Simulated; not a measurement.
**The substitutional impurity Cd_Ca in CaC2 (C2/m) at charge −1**

How does the lattice of CaC2 (C2/m) respond to Cd_Ca at charge −1, and which states lie at the filling edge? The model is a cell of 54 host atoms with 1 Ca taken out and 1 Cd put in.

Calculated with an electronic-structure code; plane-wave PAW DFT, PBEsol; relaxation and single points of a defect supercell at fixed charge in a uniform background.

## (1) Set-up

The cell holds 54 atoms: 17 Ca, 36 C and 1 Cd. Cell: a = 12.025 Å, b = 12.025 Å, c = 7.345 Å, α = 104.8°, β = 104.8°, γ = 56.2°. It derives from CaC2 (space group C2/m). Nearest the centre at fractional (0.400, 0.400, 0.247): Cd26 at 0.00 Å, C29 at 2.54 Å, C10 at 2.58 Å, C22 at 2.58 Å, C23 at 2.68 Å, C11 at 2.68 Å, C27 at 2.71 Å, C4 at 2.73 Å. The cell carries charge −1.

Structure file:

```xyz
54
Lattice="10.6062 -5.6665 0.0046 10.6062 5.6665 0.0046 -2.1349 0.0000 7.0281" Properties=species:S:1:pos:R:3 pbc="T T T"
Ca    4.0432    0.0000    5.2973
Ca    0.8927    0.0000    1.7339
C    -0.6396    0.0000    3.9738
C     5.5755    0.0000    3.0574
C     3.0621    0.0000    0.4159
C     1.8738    0.0000    6.6153
Ca    7.5786    1.8888    5.2988
Ca    4.4281    1.8888    1.7354
C     2.8958    1.8888    3.9754
C     9.1109    1.8888    3.0589
C     6.5975    1.8888    0.4174
C     5.4092    1.8888    6.6168
Ca   11.1140    3.7777    5.3004
Ca    7.9635    3.7777    1.7369
C     6.4312    3.7777    3.9769
C    12.6463    3.7777    3.0604
C    10.1329    3.7777    0.4190
C     8.9446    3.7777    6.6183
Ca    7.5786   -1.8888    5.2988
Ca    4.4281   -1.8888    1.7354
C     2.8958   -1.8888    3.9754
C     9.1109   -1.8888    3.0589
C     6.5975   -1.8888    0.4174
C     5.4092   -1.8888    6.6168
Ca   11.1140    0.0000    5.3004
Cd    7.9635    0.0000    1.7369
C     6.4312    0.0000    3.9769
C    12.6463    0.0000    3.0604
C    10.1329    0.0000    0.4190
C     8.9446    0.0000    6.6183
Ca   14.6494    1.8888    5.3019
Ca   11.4989    1.8888    1.7385
C     9.9666    1.8888    3.9784
C    16.1817    1.8888    3.0619
C    13.6683    1.8888    0.4205
C    12.4800    1.8888    6.6199
Ca   11.1140   -3.7777    5.3004
Ca    7.9635   -3.7777    1.7369
C     6.4312   -3.7777    3.9769
C    12.6463   -3.7777    3.0604
C    10.1329   -3.7777    0.4190
C     8.9446   -3.7777    6.6183
Ca   14.6494   -1.8888    5.3019
Ca   11.4989   -1.8888    1.7385
C     9.9666   -1.8888    3.9784
C    16.1817   -1.8888    3.0619
C    13.6683   -1.8888    0.4205
C    12.4800   -1.8888    6.6199
Ca   18.1848    0.0000    5.3034
Ca   15.0343    0.0000    1.7400
C    13.5020    0.0000    3.9800
C    19.7171    0.0000    3.0635
C    17.2037    0.0000    0.4220
C    16.0154    0.0000    6.6214
```

The host's dielectric constants go in as inputs: principal values (3.70, 4.21, 4.34) for the electrons alone, principal values (8.41, 9.15, 10.14) with the ions, computed on the host (DFPT, PBEsol).

The cell's shortest repeat is 7.3 Å.

The total moment is held at 1 μB.

## (2) Geometry, PBEsol

The atoms start from small random displacements, which break the site symmetry. Forces are taken at one point at (¼, ¼, ¼). The cell holds 1 electron more than the neutral one, with a uniform background that keeps it neutral on the whole. The electron count is odd, so at least one spin is unpaired; this run locks the moment at 1 μB.

qm1_M1.relax/input.yaml

```yaml
crystal:
  lattice:
    - [3.53540421, -1.88882789, 0.00153113]
    - [3.53540421, 1.88882789, 0.00153113]
    - [-2.13491246, 0.0, 7.02812806]
  atoms:
    - { symbol: Ca, position: [0.79928755, 0.79928755, 0.75338206] }
    - { symbol: Ca, position: [0.20071245, 0.20071245, 0.24661794] }
    - { symbol: C, position: [0.08025502, 0.08025502, 0.56538377] }
    - { symbol: C, position: [0.91974498, 0.91974498, 0.43461623] }
    - { symbol: C, position: [0.45087502, 0.45087502, 0.05898271] }
    - { symbol: C, position: [0.54912498, 0.54912498, 0.94101729] }
  supercell: [3, 3, 1]
  defects: [{ substitution: { at: 25, symbol: Cd } }]
total_charge: -1
basis:
  ecutwfc: 420
  xc_grid: 2
hamiltonian:
  xc: pbesol
kpoints:
  mp_grid: { grid: [1, 1, 1], shift: [0.25, 0.25, 0.25] }
magnetization:
  spin_polarized: true
  initial_magnetization: 1
  spin_locking: { lock_magnetization: hard }
scf:
  occupations: { method: fixed }
  max_iter: 80
output:
  forces: true
  charged_corrections:
    epsilon: [[4.32, 0.0, -0.05], [0.0, 3.7, 0.0], [-0.05, 0.0, 4.23]]
    static_epsilon: [[8.89, 0.0, 0.78], [0.0, 9.15, 0.0], [0.78, 0.0, 9.66]]
relax:
  f_tol: 0.03
  max_steps: 80
  random_displacement: { seed: 489 }
checkpoint:
  write: "../qm1_M1.relax.run"
  compress: false
  write_wavefunctions: true
  write_every: 100000
```

The run is started by

```
dft run input.yaml --threads 4 --pin off --max-ram 6594MiB --backend cpu --events-out ev --progress --plain --runs-dir out
```

Numbers of over 12 decimals in the logs are rounded to 6 here.

What it wrote:

```text
[... repeated set-up lines and file paths are left out, and long positions are rounded to six places ...]
Engine: dft, aarch64-unknown-linux-gnu
Pseudopotentials: kind: paw
Pseudopotential: Ca, paw, valence charge 10, recommended cutoff 420 eV (normal), Ca.paw
Pseudopotential: C, paw, valence charge 4, recommended cutoff 420 eV (normal), C.paw
Pseudopotential: Cd, paw, valence charge 20, recommended cutoff 420 eV (normal), Cd.paw
Functional definition: PBEsol
  exchange = pbesol_x
  correlation = pbesol_c
Crystal: 54 atoms, lattice volume = 844.891 Å³
Basis set: ecut = 420 eV, 16489 PW (Γ), exchange–correlation on 162×162×100 points (8 copies of the dense FFT grid, shifted against one another)
Bands: 222, of which v1, the nominal top of the filled ones, is band 168 counted from 1 (167 counted from 0)
Symmetry: 1 space group operations
k-points: 1
Non-local potential: Ca, projectors of the file, l = 0: 3, l = 1: 2, l = 2: 2
Non-local potential: C, projectors of the file, l = 0: 2, l = 1: 2, l = 2: 1
Non-local potential: Cd, projectors of the file, l = 0: 3, l = 1: 2, l = 2: 2, l = 3: 1
PAW form: soft (Blöchl's): semilocal exchange-correlation on the pseudo side does not see the compensation charge
PAW frozen core: Ca, regenerated for the run's functional, and the local potential with it (the file was generated under x = pbe(κ = 0.804, μ = 0.219515), c = pbe(β = 0.066725))
PAW frozen core: C, regenerated for the run's functional, and the local potential with it (the file was generated under x = pbe(κ = 0.804, μ = 0.219515), c = pbe(β = 0.066725))
PAW frozen core: Cd, regenerated for the run's functional, and the local potential with it (the file was generated under x = pbe(κ = 0.804, μ = 0.219515), c = pbe(β = 0.066725))
PAW one-centre angular grid: Ca, 110 points (default); XC on 64 Gauss nodes
PAW one-centre angular grid: C, 110 points (default); XC on 64 Gauss nodes
PAW one-centre angular grid: Cd, 590 points (default); XC on 64 Gauss nodes
Initial density: superposition of atomic densities (chi_scale 0.1, normalization cell, long waves kept (reshape's long-wave potential 0.43 eV rms))
Starting moments: Σ|m| = 1 μB on 54 of 54 sites
Initial wavefunctions: pseudopotential atomic-orbital guess
Functional: x = pbesol(κ = 0.804, μ = 0.123457), c = pbesol(β = 0.046)
SCF iter   1: F=—  HF=-47568.414772 eV  |F-HF|=—  |Δ(HF+E_count)|=         —  Δρ=6.65e-2 (↑6.56e-2 ↓6.65e-2)  dr2=3.16e2  dr2_m=1.31e-2  M=1.000 μB ∫|m|=1.007 μB  β_m=0.30  ethr=3.10e-3  ⟨swp⟩=4.0  Hψ=1326  notcnv=0  defer=100
preconditioner: auto → Resta (q_TF=auto, 2.338 Å⁻¹)  ε∞=4.7  [insulator: Δε(μ)=0.164 eV  Ē_g=9.087 eV  n_scr=186 (ndim 8)  ℏωp=17.6 eV  f_vac=0.000  ε∞_Penn≈4.7]
spin=Collinear: Resta preconditioning applied to the charge; magnetization (m = ρ↑ − ρ↓) channel mixes plain (no charge-response kernel on spin).
SCF iter   2: F=—  HF=-47549.850044 eV  |F-HF|=—  |Δ(HF+E_count)|=    1.86e1  Δρ=3.30e-2 (↑3.22e-2 ↓3.30e-2)  dr2=2.80e1  dr2_m=6.33e-3  M=1.000 μB ∫|m|=1.007 μB  β_m=0.31  ethr=3.10e-3  ⟨swp⟩=4.0  Hψ=969  notcnv=0  defer=104
SCF iter   3: F=—  HF=-47544.315497 eV  |F-HF|=—  |Δ(HF+E_count)|=    5.53e0  Δρ=2.12e-2 (↑2.07e-2 ↓2.12e-2)  dr2=1.20e1  dr2_m=3.70e-3  M=1.000 μB ∫|m|=1.009 μB  β_m=0.57  ethr=3.10e-3  ⟨swp⟩=2.0  Hψ=800  notcnv=0  defer=104
SCF iter   4: F=—  HF=-47540.588533 eV  |F-HF|=—  |Δ(HF+E_count)|=    3.73e0  Δρ=4.04e-3 (↑4.02e-3 ↓4.04e-3)  dr2=6.06e-1  dr2_m=1.75e-4  M=1.000 μB ∫|m|=1.034 μB  β_m=0.73  ethr=3.10e-3  ⟨swp⟩=2.0  Hψ=804  notcnv=0  defer=100
SCF iter   5: F=—  HF=-47540.521887 eV  |F-HF|=—  |Δ(HF+E_count)|=   6.66e-2  Δρ=1.93e-3 (↑1.93e-3 ↓1.93e-3)  dr2=2.55e-1  dr2_m=2.47e-5  M=1.000 μB ∫|m|=1.047 μB  β_m=0.66  ethr=1.81e-4  ⟨swp⟩=2.0  Hψ=741  notcnv=0  defer=105
SCF iter   6: F=—  HF=-47540.496923 eV  |F-HF|=—  |Δ(HF+E_count)|=   2.50e-2  Δρ=8.63e-4 (↑8.45e-4 ↓8.63e-4)  dr2=3.56e-2  dr2_m=1.94e-5  M=1.000 μB ∫|m|=1.050 μB  β_m=0.75  ethr=7.61e-5  ⟨swp⟩=2.5  Hψ=514  notcnv=0  defer=105
SCF iter   7: F=—  HF=-47540.494731 eV  |F-HF|=—  |Δ(HF+E_count)|=   2.19e-3  Δρ=3.08e-4 (↑3.02e-4 ↓3.08e-4)  dr2=5.30e-3  dr2_m=5.28e-6  M=1.000 μB ∫|m|=1.051 μB  β_m=0.83  ethr=1.06e-5  ⟨swp⟩=3.0  Hψ=515  notcnv=0  defer=105
SCF iter   8: F=—  HF=-47540.495092 eV  |F-HF|=—  |Δ(HF+E_count)|=   3.61e-4  Δρ=1.65e-4 (↑1.62e-4 ↓1.65e-4)  dr2=1.78e-3  dr2_m=8.30e-7  M=1.000 μB ∫|m|=1.051 μB  β_m=0.71  ethr=1.58e-6  ⟨swp⟩=2.0  Hψ=619  notcnv=0  defer=105
SCF iter   9: F=—  HF=-47540.494815 eV  |F-HF|=—  |Δ(HF+E_count)|=   2.77e-4  Δρ=7.38e-5 (↑7.35e-5 ↓7.38e-5)  dr2=3.91e-4  dr2_m=5.32e-7  M=1.000 μB ∫|m|=1.051 μB  β_m=0.80  ethr=5.31e-7  ⟨swp⟩=2.0  Hψ=512  notcnv=0  defer=105
SCF iter  10: F=—  HF=-47540.494706 eV  |F-HF|=—  |Δ(HF+E_count)|=   1.09e-4  Δρ=1.94e-5 (↑1.94e-5 ↓1.93e-5)  dr2=1.96e-5  dr2_m=2.26e-8  M=1.000 μB ∫|m|=1.051 μB  β_m=0.78  ethr=1.17e-7  ⟨swp⟩=2.5  Hψ=680  notcnv=0  defer=105
SCF iter  11: F=-47540.494701 eV  HF=-47540.494705 eV  |F-HF|=3.81e-6  |Δ(HF+E_count)|=   9.45e-7  Δρ=1.05e-5 (↑1.01e-5 ↓1.05e-5)  dr2=5.53e-6  dr2_m=4.12e-9  M=1.000 μB ∫|m|=1.051 μB  ethr=5.86e-9  ⟨swp⟩=4.0  Hψ=981  notcnv=0
SCF 1 converged in 11 iterations: F = -47540.494701 eV  dr2 = 5.53e-6
  greatest PAW one-centre occupation: 1.000 electrons in one spin orbital (limit 2), on the Cd atom at site 25 (counted from 0), in its partial waves of l = 0
relax step   1: F+E_penalty+E_count = -47540.49470133 eV  Δ(F+E_penalty+E_count) = +0.000e0 eV  max|allowed force component| = 7.729e0 eV/Å  Δτ_max = 0.0000 Å  (11 SCF iters, dr2 threshold 2.25e-5 eV, accepted)
[... the SCF cycles and remarks between the steps are left out from here to the last step ...]
relax step   2: F+E_penalty+E_count = -47543.38822401 eV  Δ(F+E_penalty+E_count) = -2.894e0 eV  max|allowed force component| = 1.632e0 eV/Å  Δτ_max = 0.1943 Å  (7 SCF iters, dr2 threshold 1.00e-4 eV, accepted)
relax step   3: F+E_penalty+E_count = -47543.85474609 eV  Δ(F+E_penalty+E_count) = -4.665e-1 eV  max|allowed force component| = 2.186e-1 eV/Å  Δτ_max = 0.2000 Å  (7 SCF iters, dr2 threshold 1.00e-4 eV, accepted)
relax step   4: F+E_penalty+E_count = -47543.93400067 eV  Δ(F+E_penalty+E_count) = -7.925e-2 eV  max|allowed force component| = 1.928e-1 eV/Å  Δτ_max = 0.0670 Å  (8 SCF iters, dr2 threshold 2.99e-6 eV, accepted)
relax step   5: F+E_penalty+E_count = -47543.94616697 eV  Δ(F+E_penalty+E_count) = -1.217e-2 eV  max|allowed force component| = 7.841e-2 eV/Å  Δτ_max = 0.0233 Å  (6 SCF iters, dr2 threshold 2.32e-6 eV, accepted)
relax step   6: F+E_penalty+E_count = -47543.95197553 eV  Δ(F+E_penalty+E_count) = -5.809e-3 eV  max|allowed force component| = 4.296e-2 eV/Å  Δτ_max = 0.0310 Å  (7 SCF iters, dr2 threshold 1.02e-6 eV, accepted)
SCF iter   1: F=—  HF=-47543.954016 eV  |F-HF|=—  |Δ(HF+E_count)|=         —  Δρ=5.71e-4 (↑5.69e-4 ↓5.71e-4)  dr2=6.27e-3  dr2_m=1.51e-6  M=1.000 μB ∫|m|=1.062 μB  β_m=0.30  ethr=1.96e-5  ⟨swp⟩=5.0  Hψ=762  notcnv=0  defer=105
SCF iter   2: F=—  HF=-47543.952921 eV  |F-HF|=—  |Δ(HF+E_count)|=   1.09e-3  Δρ=3.84e-4 (↑3.82e-4 ↓3.84e-4)  dr2=2.61e-3  dr2_m=5.98e-7  M=1.000 μB ∫|m|=1.062 μB  β_m=0.56  ethr=1.87e-6  ⟨swp⟩=2.0  Hψ=650  notcnv=0  defer=105
SCF iter   3: F=—  HF=-47543.952274 eV  |F-HF|=—  |Δ(HF+E_count)|=   6.47e-4  Δρ=8.30e-5 (↑8.19e-5 ↓8.30e-5)  dr2=1.75e-4  dr2_m=9.65e-8  M=1.000 μB ∫|m|=1.062 μB  β_m=0.55  ethr=7.79e-7  ⟨swp⟩=2.0  Hψ=535  notcnv=0  defer=104
SCF iter   4: F=—  HF=-47543.952240 eV  |F-HF|=—  |Δ(HF+E_count)|=   3.42e-5  Δρ=2.54e-5 (↑2.54e-5 ↓2.52e-5)  dr2=1.54e-5  dr2_m=3.54e-8  M=1.000 μB ∫|m|=1.062 μB  β_m=0.78  ethr=5.21e-8  ⟨swp⟩=2.0  Hψ=535  notcnv=0  defer=100
SCF iter   5: F=—  HF=-47543.953184 eV  |F-HF|=—  |Δ(HF+E_count)|=   9.44e-4  Δρ=6.70e-6 (↑6.67e-6 ↓6.70e-6)  dr2=2.18e-6  dr2_m=2.02e-9  M=1.000 μB ∫|m|=1.062 μB  β_m=0.73  ethr=4.59e-9  ⟨swp⟩=2.0  Hψ=677  notcnv=0  defer=100
SCF iter   6: F=—  HF=-47543.953184 eV  |F-HF|=—  |Δ(HF+E_count)|=   1.68e-7  Δρ=3.27e-6 (↑3.27e-6 ↓3.26e-6)  dr2=3.98e-7  dr2_m=3.77e-10  M=1.000 μB ∫|m|=1.062 μB  β_m=0.75  ethr=6.51e-10  ⟨swp⟩=2.0  Hψ=531  notcnv=0  defer=100
SCF iter   7: F=-47543.953184 eV  HF=-47543.953184 eV  |F-HF|=2.26e-8  |Δ(HF+E_count)|=   1.29e-8  Δρ=1.38e-6 (↑1.38e-6 ↓1.37e-6)  dr2=7.37e-8  dr2_m=9.66e-11  M=1.000 μB ∫|m|=1.062 μB  ethr=2.99e-11  ⟨swp⟩=4.0  Hψ=1226  notcnv=0
SCF 7 converged in 7 iterations: F = -47543.953184 eV  dr2 = 7.37e-8
relax step   7: F+E_penalty+E_count = -47543.95318413 eV  Δ(F+E_penalty+E_count) = -1.209e-3 eV  max|allowed force component| = 1.964e-2 eV/Å  Δτ_max = 0.0148 Å  (7 SCF iters, accepted)
NSCF: frozen V_eff on 1 k-points
the band table was solved once a step of the walk had ended and its energy, with any forces and stress, was formed, with the checks that follow a solve (2163 applications of the Hamiltonian). They found nothing against the state; [...]
SCF converged after 7 iterations
Stability checked in part: among states of this total moment the steps that led to this state did not find it unstable. No probe was made; neither looks for a lower state of another moment (fixed_total_moment; see scf.lower_state_search)
Magnetization: 1.0000 μB (168.0000 up, 167.0000 down)
Absolute magnetization: 1.0645 μB (∫|ρ↑−ρ↓|, with the PAW one-centre terms)
Spin contamination: 0.0004 ħ² per cell (⟨S²⟩ above its minimum at these occupations)
Per-site moments (μB) at R_I (Å): [(0.00762342, 1.041298), (0.010800, 1.039709), (0.00151493, 0.518981), [... 51 left out ...]
Free energy (F): -47543.953184 eV
Harris-Foulkes:  -47543.953184 eV  (|F-HF|=2.26e-8)
Internal energy: -47543.953184 eV  (E = F + TS)
E sigma→0 (E₀):  -47543.953184 eV
Fermi energy:    7.046296 (↑ 7.046296, ↓ 4.753167) eV
--- Per-component energies (eV) ---
  E_band       = -3029.357402
  E_kinetic    = 8347.572324
  E_local      = -20822.629849  (includes V_loc(G=0)·N_el)
  E_nonlocal   = 2149.500188
  E_hartree    = 7191.514556
  E_xc         = -4176.897862
  E_vxc        = -5217.291055  (∫ρ·V_xc dr)
  E_paw        = -21659.648393  (= ΣΔE_a)
  E_vpaw       = -1869.539495  (= ΣTr[D̂ρ^β])
  E_aug_tail   = 0.000155  (compensation charges beyond the density's cutoff)
  E_ewald      = -18576.485385
  E_core_change = 3.121081  (= ΣΔE_core)
  E_smearing   = -0.000000  (= −TS)
  E_closure    = -0.000000  (closes the sum)
  E_deformation_potential = -14.407923  (in the stress; not in F)
  Σ components = -47543.953184   (vs F -47543.953184, Δ=0.00e0)
--- Forces (eV/Å), atoms counted from 1 ---
  atom   1  Ca     0.00116459    -0.00088669    -0.01053832
  atom   2  Ca    -0.00596874     0.00019792     0.00072146
  [... 1 atom left out ...]
  atom   4  C     -0.00296694    -0.00343001    -0.00142032
  [... 5 atoms left out ...]
  atom  10  C     -0.00278880    -0.01275263    -0.01047415
  atom  11  C     -0.00749580    -0.00728817     0.00908826
  atom  12  C      0.01167190     0.00029419    -0.00114689
  [... 9 atoms left out ...]
  atom  22  C      0.00046956     0.01964431    -0.01319011
  atom  23  C     -0.00556320     0.00194106    -0.00190656
  atom  24  C      0.00538978     0.00383492     0.00789651
  [... 1 atom left out ...]
  atom  26  Cd     0.00121494     0.00182615    -0.00573814
  atom  27  C      0.00410152     0.00433429     0.00956947
  [... 1 atom left out ...]
  atom  29  C      0.00113284    -0.00718744    -0.00207836
  [... 25 atoms left out ...]
  max |Σ_I F_I| component: 1.55e-4 eV/Å
--- Charged-cell corrections in eV (Makov–Payne, q = -1.000 e, ε = [[8.890, 0.000, 0.780], [0.000, 9.150, 0.000], [0.780, 0.000, 9.660]]) ---
  F (periodic)     = -47543.953184  (uncorrected; the corrections below are reported, never added to it)
  E_corr1          = +0.226042  (monopole, q²α_M/2ε̄L, of the cell on which ε is isotropic)
  F Makov-Payne    = -47543.727142  (F + E_corr1; no measured alignment; for a localised charge, not one spread in a band: unchecked)
  no potential alignment in this run, which stands beside a crystal: run the host's input off dft write-host-input, and read the two finished runs by dft place-levels (neither reads a slab, a wire or a sheet, whose cell leaves a vacuum)
--- Band table (eV) ---
  k-point 0 ↑: bands = ["-95.6947", "-56.8349", "-56.7847", "-56.7776", [... 214 left out ...] "11.4899", "11.5442", "11.5689", "11.5957"]
  k-point 0 ↓: bands = ["-95.6925", "-56.8336", "-56.7823", "-56.7751", [... 214 left out ...] "11.5111", "11.5650", "11.5947", "11.6183"]
--- Relaxed structure (7 steps of the walk, 7 accepted, 0 SCFs on fresh bases) ---
  F+E_penalty+E_count = -47543.95318413 eV   max|allowed force component| = 1.964e-2 eV/Å
  atoms:
    - { symbol: Ca, position: [0.270320, 0.265087, 0.758627] }
    - { symbol: Ca, position: [0.064182, 0.070424, 0.244513] }
    [... 1 atom left out ...]
    - { symbol: C, position: [0.302266, 0.311499, 0.435192] }
    [... 5 atoms left out ...]
    - { symbol: C, position: [0.314439, 0.630122, 0.431601] }
    - { symbol: C, position: [0.152906, 0.484048, 0.061332] }
    - { symbol: C, position: [0.184071, 0.516713, 0.940861] }
    [... 9 atoms left out ...]
    - { symbol: C, position: [0.619763, 0.324288, 0.433293] }
    - { symbol: C, position: [0.479789, 0.155948, 0.060686] }
    - { symbol: C, position: [0.520754, 0.177935, 0.939751] }
    [... 1 atom left out ...]
    - { symbol: Cd, position: [0.407225, 0.414086, 0.245519] }
    - { symbol: C, position: [0.364022, 0.355888, 0.567004] }
    [... 1 atom left out ...]
    - { symbol: C, position: [0.477725, 0.482107, 0.053542] }
    [... 25 atoms left out ...]
```

It took 96 s on 4 threads of Arm Neoverse V2, shared host; peak memory 2.2 GiB.

Relaxation path:

```
step  energy less that of the first step (eV)  largest force component (eV/Å)
   1                                   0.0000                          7.7290
   2                                  -2.8935                          1.6325
   3                                  -3.3600                          0.2186
   4                                  -3.4393                          0.1928
   5                                  -3.4515                          0.0784
   6                                  -3.4573                          0.0430
   7                                  -3.4585                          0.0196
```

The atoms that moved most (Å, from the sites as typed, ahead of the random displacement, the mean shift of all atoms taken out):

```
atom      dx      dy      dz  length
Cd26   0.218   0.035  -0.001   0.221
 C22  -0.028   0.211  -0.002   0.213
 C10  -0.019  -0.104  -0.014   0.106
 C45  -0.048  -0.083  -0.030   0.101
 C29  -0.072   0.021  -0.031   0.082
 C39   0.005  -0.072  -0.011   0.073
 C51  -0.016  -0.065  -0.010   0.068
  C3  -0.005  -0.063  -0.012   0.064
```

The largest force component ends at 0.0196 eV/Å, within the tolerance of 0.03 eV/Å. The energy fell by 3.46 eV, counted from the randomly displaced start.

Neighbours of Cd26 at the end:

```
atom  distance (Å)
 C29         2.313
 C22         2.343
 C10         2.367
 C11         2.738
 C23         2.771
 C27         2.866
 C12         2.896
  C4         2.927
```

[end of part 1 of 2]

[Logs are printed without paths, hosts, clocks, repeated set-up lines and the standing remarks that a program may print on its own settings, such as how far it seeks lower states.]

[Hosts, paths, dates, database ids (printed as entryN), source tags and the programs' standing remarks are cut or masked in the printed files.]

[A defect's name tells the site on which it was built; relaxed atoms can leave that site.]

[For some hosts the program warned that the k-mesh of the response run may be too coarse for force constants and the static dielectric constant; such warnings are not shown here.]
